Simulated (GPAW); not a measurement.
Consider Cu2O (Cuprite, Pn-3m).

```cif
data_structure
_symmetry_space_group_name_H-M 'P 1'
_symmetry_Int_Tables_number 1
_cell_length_a 4.2600
_cell_length_b 4.2600
_cell_length_c 4.2600
_cell_angle_alpha 90.000
_cell_angle_beta 90.000
_cell_angle_gamma 90.000
_cell_volume 77.31
loop_
_atom_site_label
_atom_site_type_symbol
_atom_site_fract_x
_atom_site_fract_y
_atom_site_fract_z
_atom_site_occupancy
Cu1 Cu 0.75000 0.25000 0.75000 1
Cu2 Cu 0.75000 0.75000 0.25000 1
Cu3 Cu 0.25000 0.75000 0.75000 1
Cu4 Cu 0.25000 0.25000 0.25000 1
O5 O 0.50000 0.50000 0.50000 1
O6 O 0.00000 0.00000 0.00000 1
```

Absorber: atom 1, with 2 O at 1.84 Å (linear, site symmetry -3m). Method: GPAW, PBE + U (Cu 5 eV), full core hole (charged cell), 12-atom cell with 6.0 Å between holes, 6×6×6 k points, dipole transitions, Gaussian full width 1.55 eV up to 4 eV, rising linearly to 3.5 eV at 25 eV.

The database entry behind the starting cell differs from later determinations by our own check (0.1 to 0.3 % short, probably kX units), so it need not match the best structure at ambient conditions.

Q: Predict the near-edge structure at the Cu K edge.

Main maxima up to 30 eV above the zero (height): 2.6 eV (1.00) and 13.8 eV (1.69). A K edge sees empty p states on the absorber. The total-energy difference plus the lowest empty eigenvalue puts the zero at 8979.19 eV. The tabulated edge of the element is 8979 eV. The functional and the charged cell's background leave an error of a few eV in such absolute values.

The Cu K spectrum (energy from the lowest empty level; intensity scaled to a mean of 1 over the first 20 eV):

```csv
E (eV),intensity
-2.0,0.00
-1.5,0.00
-1.0,0.00
-0.5,0.00
0.0,0.01
0.5,0.07
1.0,0.23
1.5,0.54
2.0,0.85
2.5,0.99
3.0,0.93
3.5,0.76
4.0,0.61
4.5,0.51
5.0,0.47
5.5,0.48
6.0,0.52
6.5,0.57
7.0,0.63
7.5,0.71
8.0,0.79
8.5,0.85
9.0,0.88
9.5,0.89
10.0,0.91
10.5,0.95
11.0,1.03
11.5,1.15
12.0,1.31
12.5,1.48
13.0,1.62
13.5,1.68
14.0,1.68
14.5,1.65
15.0,1.63
15.5,1.62
16.0,1.59
16.5,1.53
17.0,1.44
17.5,1.33
18.0,1.23
18.5,1.14
19.0,1.07
19.5,1.00
20.0,0.94
20.5,0.88
21.0,0.83
21.5,0.79
22.0,0.76
22.5,0.75
23.0,0.75
23.5,0.75
24.0,0.76
24.5,0.78
25.0,0.79
25.5,0.81
26.0,0.82
26.5,0.84
27.0,0.86
27.5,0.90
28.0,0.95
28.5,1.01
29.0,1.07
29.5,1.11
30.0,1.13
30.5,1.13
31.0,1.12
31.5,1.11
32.0,1.11
```

The hole lies in one spin channel, while the script sums the empty states of both and takes the lower zero; where the two channels are split, this blurs and shifts the curve. The script folds with a Gaussian, whereas the core hole's own line is a Lorentzian, so the onset is too steep and the first peak too high. The starting moments shrank to 0.00 μB or less, so this is hardly a magnetic state. The holes are only 6.0 Å apart, so the shape is probably not converged with cell size; no larger cell was run here. Lifetime broadening is put in by hand, and intensities beyond about 20 eV depend on it and on the partial waves; weight that the partial waves miss at high energy is lost. The structure is a published determination, not relaxed.

Wall times of the underlying runs (GPAW, PBE+U, spin-polarised, Cu2O, cutoff 500 eV), all on 4 MPI ranks of Intel Xeon Platinum 8488C (Sapphire Rapids), shared host:

| run | atoms | k-mesh | spectrum's k-mesh | empty bands | core hole | wall time |
| --- | --- | --- | --- | --- | --- | --- |
| SCF | 6 | 6×6×6 | – | – | – | 44 s |
| core-level spectrum | 12 | 4×4×4 | 6×6×6 | 95 | FCH | 5 min |

[Banner, clock and machine lines of the logs are left out without a mark of their own.]

[Logs are printed without paths, hosts, clocks, repeated set-up lines and the standing remarks that a program may print on its own settings, such as how far it seeks lower states.]

[Hosts, paths, dates, database ids (printed as entryN), source tags and the programs' standing remarks are cut or masked in the printed files.]

[Lists of maxima count a maximum above −3 eV only where it reaches 4 % of the highest in the window and stands out from its surroundings by 2 % of it (1.5 % where it reaches 55 %); shoulders and weaker maxima are passed over, and of the rest the first, up to two pre-edge ones and the few strongest are named.]
